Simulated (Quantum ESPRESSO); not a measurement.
# Magnetic state of NaNiO2 from several starts, part 2 of 3

Does NaNiO2 prefer parallel or opposed moments?

Quantum ESPRESSO 7.5; PBEsol with U = 6 eV on Ni d (ortho-atomic projectors); plane waves with GBRV 1.5 PBEsol potentials, no spin-orbit coupling.

So far, absolute magnetization (μB): step 2 (run 1, typed as ferro +) 1.46.

**3. Run 2 (antiferro q=(1/2,1/2,0) +−)**

The cell is doubled to 8 atoms to hold this order. The wavevector q is in fractions of the reciprocal vectors of the crystal's primitive cell, as the cells of these inputs are built from it; moments change sign between cells as cos(2π q·R).

Input file pw.in:

```
&CONTROL
  calculation = 'scf'
  prefix = 'pwscf'
  outdir = './tmp'
  pseudo_dir = './pseudo'
  disk_io = 'nowf'
/
&SYSTEM
  ibrav = 0
  nat = 8
  ntyp = 4
  ecutwfc = 40
  ecutrho = 280
  nbnd = 51
  occupations = 'smearing'
  smearing = 'fd'
  degauss = 0.00367493
  nspin = 2
  starting_magnetization(1) = 0
  starting_magnetization(2) = 0.1111
  starting_magnetization(3) = -0.1111
  starting_magnetization(4) = 0
/
&ELECTRONS
  conv_thr = 1.6d-08
  electron_maxstep = 150
  mixing_beta = 0.3
/
ATOMIC_SPECIES
Na     22.9898 na_pbesol_v1.5.uspp.F.UPF
Ni1    58.6934 ni_pbesol_v1.4.uspp.F.UPF
Ni2    58.6934 ni_pbesol_v1.4.uspp.F.UPF
O      15.9990 o_pbesol_v1.2.uspp.F.UPF
CELL_PARAMETERS angstrom
   5.3300000000   -2.8600000000    0.0000000000
   5.3300000000    0.0000000000    0.0000000000
  -1.9576592612    0.0000000000    5.2359975379
ATOMIC_POSITIONS crystal
Na      0.0000000000    0.5000000000    0.5000000000
Na      0.5000000000    0.5000000000    0.5000000000
Ni1     0.0000000000    0.0000000000    0.0000000000
Ni2     0.5000000000    0.0000000000    0.0000000000
O       0.0000000000    0.2780000000    0.7950000000
O       0.5000000000    0.2780000000    0.7950000000
O       0.0000000000    0.7220000000    0.2050000000
O       0.5000000000    0.7220000000    0.2050000000
K_POINTS automatic
4 8 4 0 0 0
HUBBARD {ortho-atomic}
U Ni1-3d 6.0000
U Ni2-3d 6.0000
```

Started as:

```
$ OMP_NUM_THREADS=1 mpirun -n 4 pw.x -nk 4 -in pw.in > pw.out
```

What it wrote:

```text
[banner, memory and clock lines left out]
Program PWSCF v.7.5 starts

     Message from routine setup:
     using ibrav=0 with symmetry is DISCOURAGED, use correct ibrav instead

     bravais-lattice index     =            0
     lattice parameter (alat)  =      11.4307  a.u.
     unit-cell volume          =     538.6284 (a.u.)^3
     number of atoms/cell      =            8
     number of atomic types    =            4
     number of electrons       =        78.00
     number of Kohn-Sham states=           51
     kinetic-energy cutoff     =      40.0000  Ry
     charge density cutoff     =     280.0000  Ry
     scf convergence threshold =      1.6E-08
     mixing beta               =       0.3000
     number of iterations used =            8  plain     mixing
     Exchange-correlation= SLA  PW   PSX  PSC
                           (   1   4  10   8   0   0   0)
     Hubbard projectors: ortho-atomic
     Hubbard parameters of DFT+U (Dudarev formulation) in eV:
     U(Ni1-3d) =  6.0000
     U(Ni2-3d) =  6.0000

     Internal variables: lda_plus_u =T, lda_plus_u_kind = 0

     Internal variables: orbital_resolved =F, hub_pot_fix =F, apply_U = F

     celldm(1)=  11.430656  celldm(2)=   0.000000  celldm(3)=   0.000000
     celldm(4)=   0.000000  celldm(5)=   0.000000  celldm(6)=   0.000000

     crystal axes: (cart. coord. in units of alat)
               a(1) = (   0.881160  -0.472818   0.000000 )
               a(2) = (   0.881160   0.000000   0.000000 )
               a(3) = (  -0.323642   0.000000   0.865620 )

     reciprocal axes: (cart. coord. in units 2 pi/alat)
               b(1) = (  0.000000 -2.114980  0.000000 )
               b(2) = (  1.134867  2.114980  0.424310 )
               b(3) = ( -0.000000  0.000000  1.155242 )

     PseudoPot. # 1 for Na read from file:
     na_pbesol_v1.5.uspp.F.UPF
     Pseudo is Ultrasoft, Zval =  9.0

     PseudoPot. # 2 for Ni read from file:
     ni_pbesol_v1.4.uspp.F.UPF
     Pseudo is Ultrasoft + core correction, Zval = 18.0

     PseudoPot. # 3 for Ni read from file:
     ni_pbesol_v1.4.uspp.F.UPF
     Pseudo is Ultrasoft + core correction, Zval = 18.0

     PseudoPot. # 4 for O  read from file:
     o_pbesol_v1.2.uspp.F.UPF
     Pseudo is Ultrasoft + core correction, Zval =  6.0

     atomic species   valence    mass     pseudopotential
     Na                9.00    22.98980     Na( 1.00)
     Ni1              18.00    58.69340     Ni( 1.00)
     Ni2              18.00    58.69340     Ni( 1.00)
     O                 6.00    15.99900     O ( 1.00)

     Starting magnetic structure
     atomic species   magnetization
     Na              0.000
     Ni1             0.111
     Ni2            -0.111
     O               0.000

      4 Sym. Ops., with inversion, found

   Cartesian axes

     site n.     atom                  positions (alat units)
         1        Na     tau(   1) = (   0.2787592   0.0000000   0.4328098  )
         2        Na     tau(   2) = (   0.7193393  -0.2364089   0.4328098  )
         3        Ni1    tau(   3) = (   0.0000000   0.0000000   0.0000000  )
         4        Ni2    tau(   4) = (   0.4405801  -0.2364089   0.0000000  )
         5        O      tau(   5) = (  -0.0123328   0.0000000   0.6881677  )
         6        O      tau(   6) = (   0.4282473  -0.2364089   0.6881677  )
         7        O      tau(   7) = (   0.5698511   0.0000000   0.1774520  )
         8        O      tau(   8) = (   1.0104312  -0.2364089   0.1774520  )

     number of k points=    46  Fermi-Dirac smearing, width (Ry)=  0.0037
                       cart. coord. in units 2pi/alat
        k(    1) = (   0.0000000   0.0000000   0.0000000), wk =   0.0078125
        k(    2) = (   0.0000000   0.0000000   0.2888104), wk =   0.0156250
        k(    3) = (   0.0000000   0.0000000  -0.5776209), wk =   0.0078125
        k(    4) = (   0.1418584   0.2643725   0.0530387), wk =   0.0312500
        k(    5) = (   0.1418584   0.2643725   0.3418491), wk =   0.0312500
        [... 41 further k-points ...]

     Dense  grid:    42695 G-vectors     FFT dimensions: (  64,  54,  60)

     Smooth grid:    18387 G-vectors     FFT dimensions: (  48,  45,  45)

     Check: negative core charge=   -0.000009
     Generating pointlists ...
     new r_m :   0.1562 (alat units)  1.7858 (a.u.) for type    1
     new r_m :   0.1331 (alat units)  1.5212 (a.u.) for type    2
     new r_m :   0.1331 (alat units)  1.5212 (a.u.) for type    3
     new r_m :   0.1331 (alat units)  1.5212 (a.u.) for type    4

     Initial potential from superposition of free atoms

     starting charge      73.9871, renormalised to      78.0000

     STARTING HUBBARD OCCUPATIONS:

     =================== HUBBARD OCCUPATIONS ===================
     ------------------------ ATOM    3 ------------------------
     Tr[ns(  3)] (up, down, total) =   5.00000  3.00000  8.00000
     Atomic magnetic moment for atom   3 =   2.00000
     [... lines left out ...]
     ------------------------ ATOM    4 ------------------------
     Tr[ns(  4)] (up, down, total) =   3.00000  5.00000  8.00000
     Atomic magnetic moment for atom   4 =  -2.00000
     [... lines left out ...]
     Number of occupied Hubbard levels =   16.0000

     Atomic wfc used for Hubbard projectors are orthogonalized

     Starting wfcs are   52 randomized atomic wfcs

     Self-consistent Calculation

     iteration #  1     ecut=    40.00 Ry     beta= 0.30
     Davidson diagonalization with overlap
     ethr =  1.00E-02,  avg # of iterations =  5.7

     =================== HUBBARD OCCUPATIONS ===================
     ------------------------ ATOM    3 ------------------------
     Tr[ns(  3)] (up, down, total) =   4.59966  1.47268  6.07235
     Atomic magnetic moment for atom   3 =   3.12698
     [... lines left out ...]
     ------------------------ ATOM    4 ------------------------
     Tr[ns(  4)] (up, down, total) =   1.47375  4.59931  6.07307
     Atomic magnetic moment for atom   4 =  -3.12556
     [... lines left out ...]
     Number of occupied Hubbard levels =   12.1454

     total energy              =    -999.67698615 Ry
     estimated scf accuracy    <      21.28238073 Ry

     total magnetization       =    -0.00 Bohr mag/cell
     absolute magnetization    =     6.50 Bohr mag/cell

     iteration #  2     ecut=    40.00 Ry     beta= 0.30
     Davidson diagonalization with overlap
     ethr =  1.00E-02,  avg # of iterations =  3.0

     total energy              =   -1003.27736014 Ry
     estimated scf accuracy    <      13.54343339 Ry

     total magnetization       =    -0.00 Bohr mag/cell
     absolute magnetization    =     1.22 Bohr mag/cell

     [... further iterations left out ...]

     iteration # 23     ecut=    40.00 Ry     beta= 0.30
     Davidson diagonalization with overlap
     ethr =  6.41E-11,  avg # of iterations =  1.2

     total energy              =   -1005.15024803 Ry
     estimated scf accuracy    <       0.00000002 Ry

     total magnetization       =    -0.00 Bohr mag/cell
     absolute magnetization    =     3.28 Bohr mag/cell

     iteration # 24     ecut=    40.00 Ry     beta= 0.30
     Davidson diagonalization with overlap
     ethr =  2.98E-11,  avg # of iterations =  1.3

     Magnetic moment per site  (integrated on atomic sphere of radius R)
     atom   1 (R=0.156)  charge=  7.9739  magn=  0.0006
     atom   2 (R=0.156)  charge=  7.9739  magn= -0.0006
     atom   3 (R=0.133)  charge= 15.2698  magn=  1.1334
     atom   4 (R=0.133)  charge= 15.2698  magn= -1.1337
     atom   5 (R=0.133)  charge=  5.3058  magn=  0.1966
     atom   6 (R=0.133)  charge=  5.3058  magn= -0.1964
     atom   7 (R=0.133)  charge=  5.3058  magn=  0.1966
     atom   8 (R=0.133)  charge=  5.3058  magn= -0.1964

     End of self-consistent calculation

     =================== HUBBARD OCCUPATIONS ===================
     ------------------------ ATOM    3 ------------------------
     Tr[ns(  3)] (up, down, total) =   4.66794  3.50437  8.17231
     Atomic magnetic moment for atom   3 =   1.16357
     [... lines left out ...]
     ------------------------ ATOM    4 ------------------------
     Tr[ns(  4)] (up, down, total) =   3.50423  4.66806  8.17229
     Atomic magnetic moment for atom   4 =  -1.16382
     [... lines left out ...]
     Number of occupied Hubbard levels =   16.3446

     [... lines left out ...]
     the Fermi energy is     8.5532 ev

!    total energy              =   -1005.15024811 Ry
     estimated scf accuracy    <       0.00000001 Ry
     smearing contrib. (-TS)   =      -0.00011018 Ry
     internal energy E=F+TS    =   -1005.15013793 Ry

     The total energy is F=E-TS. E is the sum of the following terms:
     one-electron contribution =    -690.50297672 Ry
     hartree contribution      =     382.15561777 Ry
     xc contribution           =    -127.34937423 Ry
     ewald contribution        =    -569.73519448 Ry
     Hubbard energy            =       0.28178973 Ry

     total magnetization       =    -0.00 Bohr mag/cell
     absolute magnetization    =     3.28 Bohr mag/cell

     convergence has been achieved in  24 iterations
```

Wall time 3.4 min (4 MPI ranks of Arm Neoverse V1, shared host); peak memory 0.73 GiB.

Spin moment in the atom's sphere by atom:

```
atom  spin moment in the atom's sphere (μB)
 Na1                                   0.00
 Na2                                   0.00
 Ni3                                   1.13
 Ni4                                  -1.13
  O5                                   0.20
  O6                                  -0.20
  O7                                   0.20
  O8                                  -0.20
```

This step gave:

| Property | Result |
| --- | --- |
| smearing term TS | 0.001499 eV |
| magnetization | 0 μB |
| absolute magnetization | 3.282 μB |
| final state | antiferromagnetic |

**4. Start 3: antiferro q=(0,1/2,1/2) +−**

This order needs a doubled cell of 8 atoms.

Input file pw.in:

```
&CONTROL
  calculation = 'scf'
  prefix = 'pwscf'
  outdir = './tmp'
  pseudo_dir = './pseudo'
  disk_io = 'nowf'
/
&SYSTEM
  ibrav = 0
  nat = 8
  ntyp = 4
  ecutwfc = 40
  ecutrho = 280
  nbnd = 51
  occupations = 'smearing'
  smearing = 'fd'
  degauss = 0.00367493
  nspin = 2
  starting_magnetization(1) = 0
  starting_magnetization(2) = 0.1111
  starting_magnetization(3) = -0.1111
  starting_magnetization(4) = 0
/
&ELECTRONS
  conv_thr = 1.6d-08
  electron_maxstep = 150
  mixing_beta = 0.3
/
ATOMIC_SPECIES
Na     22.9898 na_pbesol_v1.5.uspp.F.UPF
Ni1    58.6934 ni_pbesol_v1.4.uspp.F.UPF
Ni2    58.6934 ni_pbesol_v1.4.uspp.F.UPF
O      15.9990 o_pbesol_v1.2.uspp.F.UPF
CELL_PARAMETERS angstrom
   2.6650000000   -1.4300000000    0.0000000000
   5.3300000000    2.8600000000    0.0000000000
   0.7073407388    1.4300000000    5.2359975379
ATOMIC_POSITIONS crystal
Na      0.5000000000    0.0000000000    0.5000000000
Na      0.5000000000    0.5000000000    0.5000000000
Ni1     0.0000000000    0.0000000000    0.0000000000
Ni2     0.0000000000    0.5000000000    0.0000000000
O       0.2780000000    0.7415000000    0.7950000000
O       0.2780000000    0.2415000000    0.7950000000
O       0.7220000000    0.2585000000    0.2050000000
O       0.7220000000    0.7585000000    0.2050000000
K_POINTS automatic
8 4 4 0 0 0
HUBBARD {ortho-atomic}
U Ni1-3d 6.0000
U Ni2-3d 6.0000
```

What it wrote:

```text
     [... lines left out ...]
Program PWSCF v.7.5 starts
     [... lines left out ...]
     number of atoms/cell      =            8
     [... lines left out ...]
     number of electrons       =        78.00
     number of Kohn-Sham states=           51
     kinetic-energy cutoff     =      40.0000  Ry
     charge density cutoff     =     280.0000  Ry
     scf convergence threshold =      1.6E-08
     [... lines left out ...]
      2 Sym. Ops., with inversion, found
     [... lines left out ...]
     number of k points=    68  Fermi-Dirac smearing, width (Ry)=  0.0037
     [... lines left out ...]
     iteration #150     ecut=    40.00 Ry     beta= 0.30
     [... lines left out ...]
     estimated scf accuracy    <       0.00000040 Ry
     total magnetization       =    -0.00 Bohr mag/cell
     absolute magnetization    =     4.36 Bohr mag/cell
     [... lines left out ...]
     convergence NOT achieved after 150 iterations: stopping
[key lines of the parts left out:]
total energy              =   -1005.02288110 Ry
```

Elapsed: 19 min, on 4 MPI ranks; peak memory 0.75 GiB.

Residual by cycle:

cycle, log10 residual and a bar from the least value:
```
        1        2.5 ##############################
       15       -1.2 ################
       28       -3.4 ########
       42       -4.0 #####
       55       -5.0 #
       69       -5.1 #
       82       -5.1 #
       96       -5.2 #
      109       -5.4 
      123       -5.3 
      136       -5.4 
      150       -5.3
```

The run stopped without converging, so none of its numbers is a property of the system.

After 150 cycles the residual stands at 5.4e-6, against 7.9e-6 at cycle 76 and a least value of 4.1e-6. The cap of 150 cycles in the input ended the loop.

**5. Energies of the orders**

An order is kept where moments of 0.15 μB or more survive with the typed signs; meshes match where a doubled cell samples the same k points as the first cell.

Orders:

```
                     start        final state  typed order kept  energy over the lowest (meV a seeded atom)  largest site moment (μB)  net moment (μB a cell of the first run)  mesh matched  CPU time (s)
                   ferro +      ferromagnetic               yes                                       5.725                     1.128                                        1           yes           178
antiferro q=(1/2,1/2,0) +-  antiferromagnetic               yes                                           0                     1.134                                        0           yes         825.9
```

**6. The lowest state again, with its states saved**

Input file pw.in:

```
&CONTROL
  calculation = 'scf'
  prefix = 'pwscf'
  outdir = './tmp'
  pseudo_dir = './pseudo'
  disk_io = 'low'
/
&SYSTEM
  ibrav = 0
  celldm(1) = 8
  nat = 8
  ntyp = 4
  ecutwfc = 40
  ecutrho = 280
  nbnd = 55
  occupations = 'smearing'
  smearing = 'fd'
  degauss = 0.00367493
  nspin = 2
  starting_magnetization(1) = 0
  starting_magnetization(2) = 0.1111
  starting_magnetization(3) = -0.1111
  starting_magnetization(4) = 0
/
&ELECTRONS
  conv_thr = 1.6d-08
  electron_maxstep = 150
  mixing_beta = 0.3
/
ATOMIC_SPECIES
Na     22.9898 na_pbesol_v1.5.uspp.F.UPF
Ni1    58.6934 ni_pbesol_v1.4.uspp.F.UPF
Ni2    58.6934 ni_pbesol_v1.4.uspp.F.UPF
O      15.9990 o_pbesol_v1.2.uspp.F.UPF
CELL_PARAMETERS alat
   1.2590300305319   -0.6755770895537    0.0000000000000
   1.2590300305319    0.0000000000000    0.0000000000000
  -0.4624299811257    0.0000000000000    1.2368251669807
ATOMIC_POSITIONS crystal
Na      0.0000000000    0.5000000000    0.5000000000
Na      0.5000000000    0.5000000000    0.5000000000
Ni1     0.0000000000    0.0000000000    0.0000000000
Ni2     0.5000000000    0.0000000000    0.0000000000
O       0.0000000000    0.2780000000    0.7950000000
O       0.5000000000    0.2780000000    0.7950000000
O       0.0000000000    0.7220000000    0.2050000000
O       0.5000000000    0.7220000000    0.2050000000
K_POINTS automatic
4 8 4 0 0 0
HUBBARD {ortho-atomic}
U Ni1-3d 6.0000
U Ni2-3d 6.0000
```

What it wrote:

```text
     [... lines left out ...]
Program PWSCF v.7.5 starts
     [... lines left out ...]
     number of atoms/cell      =            8
     [... lines left out ...]
     number of electrons       =        78.00
     number of Kohn-Sham states=           55
     kinetic-energy cutoff     =      40.0000  Ry
     charge density cutoff     =     280.0000  Ry
     scf convergence threshold =      1.6E-08
     [... lines left out ...]
      4 Sym. Ops., with inversion, found
     [... lines left out ...]
     number of k points=    46  Fermi-Dirac smearing, width (Ry)=  0.0037
     [... lines left out ...]
     iteration # 23     ecut=    40.00 Ry     beta= 0.30
     [... lines left out ...]
     Magnetic moment per site  (integrated on atomic sphere of radius R)
     atom   1 (R=0.223)  charge=  7.9739  magn=  0.0006
     atom   2 (R=0.223)  charge=  7.9739  magn= -0.0006
     atom   3 (R=0.190)  charge= 15.2698  magn=  1.1334
     atom   4 (R=0.190)  charge= 15.2698  magn= -1.1337
     atom   5 (R=0.190)  charge=  5.3058  magn=  0.1966
     atom   6 (R=0.190)  charge=  5.3058  magn= -0.1964
     atom   7 (R=0.190)  charge=  5.3058  magn=  0.1966
     atom   8 (R=0.190)  charge=  5.3058  magn= -0.1964
     [... lines left out ...]
     Tr[ns(  3)] (up, down, total) =   4.66793  3.50437  8.17231
     [... lines left out ...]
     Tr[ns(  4)] (up, down, total) =   3.50424  4.66809  8.17233
     [... lines left out ...]
     the Fermi energy is     8.5532 ev
!    total energy              =   -1005.15024811 Ry
     estimated scf accuracy    <       0.00000001 Ry
     smearing contrib. (-TS)   =      -0.00011017 Ry
     [... lines left out ...]
     total magnetization       =    -0.00 Bohr mag/cell
     absolute magnetization    =     3.28 Bohr mag/cell
     convergence has been achieved in  23 iterations
```

Wall time 3.5 min (4 MPI ranks); peak memory 0.75 GiB.

This step gave:

| Item | Value |
| --- | --- |
| smearing term TS | 0.001499 eV |
| magnetization | 0 μB |
| absolute magnetization | 3.282 μB |
| final state | antiferromagnetic |
| largest moment | 1.134 μB |

(Continued in part 3 of 3.)

[Logs and program files are shortened in this print: banners, set-up blocks, solver, clock and traceback lines can be left out without a mark of their own.]

[Logs are printed without paths, hosts, clocks, repeated set-up lines and the standing remarks that a program may print on its own settings, such as how far it seeks lower states.]

[Hosts, paths, dates, database ids (printed as entryN), source tags and the programs' standing remarks are cut or masked in the printed files.]

[Where a cell is said to come from a database of computed structures, the database is the Materials Project.]
